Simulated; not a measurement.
# Polarisability and absorbance of two-dimensional MgCl2 (model structure)

Wanted: the polarisability per area and the absorbance of a MgCl2 (model structure) sheet. The structure is a model built here, which may or may not match a known phase.

Calculated with an electronic-structure code; DFT, PBE, plane-wave PAW, default files, scalar-relativistic, independent-particle optical response without local fields.

Most raw output is cut from this account.

### 1. Starting point

The cell holds 3 atoms: 2 Cl and 1 Mg. Its edges and angles: a = 3.564 Å, b = 3.564 Å, c = 29.191 Å, α = 90.0°, β = 90.0°, γ = 62.8°. All Co replaced by Mg in a single layer of CoCl2. Vacuum lies along c. The height across the vacuum is the one that the program set for its solve, not the one typed.

### 2. Relaxation

The structure was built or cut out here, so it is relaxed before any spectrum is computed.

This step: DFT, PBE, plane-wave PAW, default files, scalar-relativistic, relaxation.

input.yaml reads:

```yaml
crystal:
  lattice:
    - [3.56388128, 0.0, 0.0]
    - [1.6317205, 3.16839676, 0.0]
    - [0.0, 0.0, 18.58947171]
  atoms:
    - { symbol: Cl, position: [0.0, 0.0, 0.57249815] }
    - { symbol: Cl, position: [0.35974931, 0.35974931, 0.42750185] }
    - { symbol: Mg, position: [0.67987465, 0.67987465, 0.5] }
  periodic: [true, true, false]
kpoints:
  mp_grid: { grid: [8, 8, 1] }
scf:
  occupations: { method: fermi_dirac, width: 0.05 }
hamiltonian:
  xc: pbe
  pseudopotentials: { kind: paw }
output:
  forces: true
  stress: true
relax:
  f_tol: 0.02
  max_steps: 50
  cell: {}
```

On the command line:

```sh
dft run input.yaml --threads 4 --pin off --max-ram 8192MiB --backend cpu --events-out ev --progress --plain --runs-dir out
```

Wall time 3.1 s (4 threads of AMD EPYC 9R45, shared host); peak memory 0.74 GiB.

With the open boundary the program solves in a cell lengthened to 29.2 Å along the normal; volumes below are of that cell.

The steps of the relaxation:

| step | energy less that of the first step (eV) | largest force component (eV/Å) | volume (Å³) |
| --- | --- | --- | --- |
| 1 | 0.0000 | 0.4328 | 329.62 |
| 2 | -0.0454 | 0.1943 | 332.72 |
| 3 | -0.0692 | 0.0788 | 338.49 |
| 4 | -0.0790 | 0.0084 | 341.07 |
| 5 | -0.0791 | 0.0001 | 341.21 |
| 6* | -0.0792 | 0.0001 | 341.21 |

Relaxation steps marked * repeat the geometry before them on a plane-wave basis chosen anew for their cell, so energy and pressure can jump there.

The run keeps the 4 symmetry operations that it works with, so distortions that break them were not tested.

| cell as run | before | after | change |
| --- | --- | --- | --- |
| a (Å) | 3.564 | 3.673 | +3.1 % |
| b (Å) | 3.564 | 3.673 | +3.1 % |
| γ (°) | 62.75 | 60.04 | -4.3 % |

The atoms that moved most (Å, along periodic axes as changes of fractional coordinates times the final cell, across vacuum about the mean position):

| atom | dx | dy | dz | length |
| --- | --- | --- | --- | --- |
| Cl2 | -0.072 | -0.044 | -0.025 | 0.088 |
| Cl1 | 0.072 | 0.044 | 0.025 | 0.088 |

Final coordinates:

```cif
data_structure
_symmetry_space_group_name_H-M 'P 1'
_symmetry_Int_Tables_number 1
_cell_length_a 3.6731
_cell_length_b 3.6731
_cell_length_c 29.1908
_cell_angle_alpha 90.000
_cell_angle_beta 90.000
_cell_angle_gamma 60.045
_cell_volume 341.21
loop_
_atom_site_label
_atom_site_type_symbol
_atom_site_fract_x
_atom_site_fract_y
_atom_site_fract_z
_atom_site_occupancy
Cl1 Cl 0.01322 0.01322 0.36545 1
Cl2 Cl 0.34653 0.34653 0.27138 1
Mg3 Mg 0.67987 0.67987 0.31841 1
```

The relaxation ends with a largest force component of 7.7e-5 eV/Å.

### 3. Ground state and bands

First the ground state: is it a metal or has it a gap?

This step: DFT, PBE, plane-wave PAW, default files, scalar-relativistic, ground state.

The cell differs from the one that the last finished run ended in (c 29.191 → 17.750 Å).

input.yaml reads:

```yaml
crystal:
  lattice:
    - [3.6720300711, 0.0867546817, 0.0]
    - [1.7583638463, 3.2248236853, 0.0]
    - [0.0, 0.0, 17.75]
  atoms:
    - { symbol: Cl, position: [0.0132225953, 0.0132225953, 0.577352183] }
    - { symbol: Cl, position: [0.3465267113, 0.3465267113, 0.422647817] }
    - { symbol: Mg, position: [0.6798746533, 0.6798746533, 0.5] }
kpoints:
  mp_grid: { grid: [8, 8, 1] }
  band_path:
    path:
      - [0.0, 0.0, 0.0]
      - [0.33348382, -0.33348382, 0.0]
      - [0.66651618, 0.33348382, 0.0]
      - [0.5, 0.5, 0.0]
      - [0.0, 0.0, 0.0]
    npoints: 15
scf:
  occupations: { method: fermi_dirac, width: 0.05 }
  n_extra_bands: 7
hamiltonian:
  xc: pbe
  pseudopotentials: { kind: paw }
output:
  forces: true
  stress: true
  populations: true
  write_bands: true
  write_density: true
  write_potential: true
  elf: true
  volumetric_format: npy
```

Wall time 0.87 s (4 threads); peak memory 0.61 GiB.

This step gave:

```
free energy                  : -4088.4067 eV
Fermi energy                 : -1.969 eV
gap by band count            : 5.977 eV
electrons                    : 24
symmetry operations          : 4
gap on the k-mesh            : 5.977 eV
gap on the path              : 5.977 eV
least direct gap on the path : 5.977 eV
```

There is a gap, 5.98 eV on the path, so no carriers' term is needed.

The electronic bands at the labelled points (eV, zero at the Fermi level; v1 is the highest filled band, c1 the lowest empty one):

| point | v4 | v3 | v2 | v1 | c1 | c2 | c3 | c4 |
| --- | --- | --- | --- | --- | --- | --- | --- | --- |
| Γ | -3.41 | -3.27 | -3.05 | -3.04 | 2.93 | 4.17 | 5.07 | 5.07 |
| 0.47 of the way | -4.28 | -3.63 | -3.43 | -3.13 | 4.54 | 5.44 | 5.48 | 6.20 |
| X | -5.14 | -4.44 | -3.44 | -3.44 | 4.88 | 6.53 | 6.53 | 7.39 |
| 0.47 of the way | -4.07 | -3.91 | -3.40 | -3.38 | 3.90 | 5.06 | 5.65 | 7.17 |
| A1 | -5.14 | -4.44 | -3.44 | -3.44 | 4.88 | 6.53 | 6.53 | 7.39 |
| 0.47 of the way | -4.63 | -4.09 | -3.55 | -3.34 | 4.52 | 5.84 | 6.15 | 7.16 |
| Y | -4.06 | -3.90 | -3.40 | -3.38 | 3.88 | 5.04 | 5.65 | 7.17 |
| 0.47 of the way | -4.01 | -3.80 | -3.22 | -3.16 | 4.30 | 4.94 | 5.67 | 6.06 |
| Γ | -3.41 | -3.27 | -3.05 | -3.04 | 2.93 | 4.17 | 5.07 | 5.07 |

Electrostatic potential energy in the ca plane at fractional y = 0.013, with atoms of Cl within 0.2 Å of it. With pseudopotentials it is smooth inside the atoms' cores, unlike the true potential.

Ten even steps from '0' (-20 eV) to '9' (3 eV), each cell a mean:
```
99999999999999999999888400028999999999999999
99999999999999999998888731279999999999999999
99999999999999999988777777899999999999999999
99999999999999999877666678999999999999999999
99999999999999999876665678999999999999999999
99999999999999999887776778899999999999999999
99999999999999999998887753479999999999999999
99999999999999999999888500038999999999999999
99999999999999999999988300018999999999999999
```
Atoms in or near the plane, at fractional coordinates: Cl at (0.58, 0.01).

Valence density in the ca plane at fractional y = 0.013, with atoms of Cl within 0.2 Å of it. It is the smooth field of the valence electrons, not physical close to the nuclei.

Ten steps, logarithmic in the rise over the least value, from '0' (0.0 e/Å³) to '9' (1.6 e/Å³), each cell a mean:
```
00000000000000001122235899986310000000000000
00000000000000012334335789874200000000000000
00000000000000013455544566642100000000000000
00000000000000024567654344321000000000000000
00000000000000024677654333321000000000000000
00000000000000013566544455542100000000000000
00000000000000012344434688864200000000000000
00000000000000001222235899985210000000000000
00000000000000000112236897996310000000000000
```
Atoms in or near the plane, at fractional coordinates: Cl at (0.58, 0.01).

### 4. Spectrum

With the density converged, the vertical transitions are summed over the zone.

This step: DFT, PBE, plane-wave PAW, default files, scalar-relativistic, independent-particle optical response without local fields.

input.yaml, the sections that differ from step 3:

```yaml
kpoints:
  mp_grid: { grid: [8, 8, 1] }
scf:
  occupations: { method: fixed }
output:
  optics:
    e_range: [0, 12]
    de: 0.05
    sigma: 0.15
    nscf_kmesh: { grid: [16, 16, 1] }
    bands: { spectra_wanted_up_to: 12 }
# crystal, hamiltonian: as in step 3
```

The job ended after 8.2 s (4 threads; peak memory 1.2 GiB).

Read-outs, printed or worked out from the files:

- static polarisability along x: 1.049 Å
- onset (0.5 % absorbance, or the direct gap if higher): 5.977 eV
- strongest absorbance peak: 11.12 eV
- peak absorbance: 19.66 %
- least direct gap on the mesh: 5.977 eV
- bands summed: 35
- spectra valid up to: 16.18 eV
- program's estimate of the k-sum error in Im epsilon: 0.05 %
- electrons in the f-sum: 12.11

The absorbance of the free sheet, E ∥ x or y has structure finer than the step of the table below, so its rows give means over 0.5 eV, whole bins alone (the curve runs from 0 to 12 eV). Peaks (eV: height): 8.40: 18.1, 9.90: 15.5, 11.10: 19.6.

Absorbance of the free sheet, E ∥ x or y against photon energy; means over each step:

| photon energy (eV) | absorbance of the free sheet, E ∥ x or y (%) |
| --- | --- |
| 5.0 | 0 |
| 5.5 | 0.00321 |
| 6.0 | 1.28 |
| 6.5 | 2.22 |
| 7.0 | 2.32 |
| 7.5 | 3.93 |
| 8.0 | 11.9 |
| 8.5 | 16.4 |
| 9.0 | 11.5 |
| 9.5 | 12.5 |
| 10.0 | 14.5 |
| 10.5 | 13.4 |
| 11.0 | 17.5 |
| 11.5 | 15.1 |

The Im polarisability per area, E ∥ x or y has structure finer than the step of the table below, so its rows give means over 0.5 eV, whole bins alone (the curve runs from 0 to 12 eV). Peaks (eV: height): 8.35: 4.21, 9.85: 2.94, 11.10: 3.51.

Im polarisability per area, E ∥ x or y against photon energy; means over each step:

```csv
photon energy (eV),"Im polarisability per area, E ∥ x or y (Å)"
5.0,0
5.5,8.8e-4
6.0,0.335
6.5,0.551
7.0,0.533
7.5,0.860
8.0,2.72
8.5,3.69
9.0,2.28
9.5,2.38
10.0,2.69
10.5,2.34
11.0,3.07
11.5,2.48
```

Re polarisability per area, E ∥ x or y against photon energy:

```
photon energy (eV)  Re polarisability per area, E ∥ x or y (Å)
              0.00                                        1.05
              0.25                                        1.05
              0.50                                        1.05
              0.75                                        1.06
              1.00                                        1.06
              1.25                                        1.07
              1.50                                        1.08
              1.75                                        1.09
              2.00                                        1.10
              2.25                                        1.11
              2.50                                        1.13
              2.75                                        1.15
              3.00                                        1.17
              3.25                                        1.19
              3.50                                        1.22
              3.75                                        1.25
              4.00                                        1.29
              4.25                                        1.33
              4.50                                        1.38
              4.75                                        1.44
              5.00                                        1.51
              5.25                                        1.60
              5.50                                        1.72
              5.75                                        1.93
              6.00                                        2.21
              6.25                                        1.97
              6.50                                        1.94
              6.75                                        2.02
              7.00                                        2.18
              7.25                                        2.48
              7.50                                        2.85
              7.75                                        3.30
              8.00                                        4.00
              8.25                                        2.31
              8.50                                       0.603
              8.75                                       0.165
              9.00                                       0.496
              9.25                                       0.718
              9.50                                       0.792
              9.75                                       0.766
             10.00                                     -0.0114
             10.25                                      0.0150
             10.50                                       0.114
             10.75                                       0.178
             11.00                                       0.189
             11.25                                       -1.13
             11.50                                       -1.94
             11.75                                       -1.88
             12.00                                       -1.43
```

### 5. Static response with local fields

Perturbation theory gives the static response with local fields and the functional's kernel, and it needs no empty bands.

This step: DFT, PBE, plane-wave PAW, default files, scalar-relativistic, static field response by perturbation theory with local fields.

input.yaml, the sections that differ from step 4:

```yaml
crystal:
  lattice:
    - [3.6720300711, 0.0867546817, 0.0]
    - [1.7583638463, 3.2248236853, 0.0]
    - [0.0, 0.0, 17.75]
  atoms:
    - { symbol: Cl, position: [0.0132225953, 0.0132225953, 0.577352183] }
    - { symbol: Cl, position: [0.3465267113, 0.3465267113, 0.422647817] }
    - { symbol: Mg, position: [0.6798746533, 0.6798746533, 0.5] }
  periodic: [true, true, false]
dielectric: {}
# kpoints, scf, hamiltonian: as in step 4
# output: removed
```

The job ended after 6.4 s (4 threads; peak memory 1.2 GiB).

This step gave:

| Property | Result |
| --- | --- |
| static polarisability along x | 0.9053 Å |

Polarisability per area with local fields (Å):

```
 0.9053 -0.0001  0.0000
-0.0001  0.9054  0.0000
 0.0000  0.0000  0.2970
```

Diagonal elements. Born, by row:

```csv
atom,Z*xx (e),Z*yy (e),Z*zz (e)
Cl1,-1.149,-1.149,-0.284
Cl2,-1.149,-1.149,-0.284
Mg3,2.297,2.298,0.569
```

The principal values of the polarisability per area with local fields are 0.2970, 0.9052 and 0.9055 Å.

### 6. Summary of results

* gap on the path: 5.98 eV
* least direct gap on the path: 5.98 eV
* static polarisability along x: 1.05 Å
* onset (0.5 % absorbance, or the direct gap if higher): 5.98 eV
* strongest absorbance peak: 11.1 eV
* peak absorbance: 19.7 %
* static polarisability along x (static response with local fields): 0.905 Å

What this shows: At this level (PBE, independent particles) the MgCl2 sheet has a static in-plane polarisability of 1.05 Å (0.91 Å with local fields) and absorbs 0.0 % of green light at normal incidence. The gap on the path is direct, 5.98 eV. Lines 0.15 eV wide carry a tail of absorption under the direct gap, past the threshold already at 5.89 eV. In the base run the highest peak of the absorbance is 19.7 % of normally incident light, at 11.12 eV (E ∥ x, up to 12 eV). With local fields and the functional's kernel the static response is 0.905 against 1.05 for independent particles (-14 %). In the base spectrum excitons and phonon-assisted transitions are missing, and so are local fields; PBE gaps are as a rule too small, which pulls the onset down and the polarisability up. In the base run ε includes the program's bounded estimate of what the bands above those summed add. In the base run the cell is 17.8 Å high, and the in-plane polarisability is (ε − 1) times that height over 4π; a run in another cell uses its own height.

[Logs are printed without paths, hosts, clocks, repeated set-up lines and the standing remarks that a program may print on its own settings, such as how far it seeks lower states.]

[Hosts, paths, dates, database ids (printed as entryN), source tags and the programs' standing remarks are cut or masked in the printed files.]
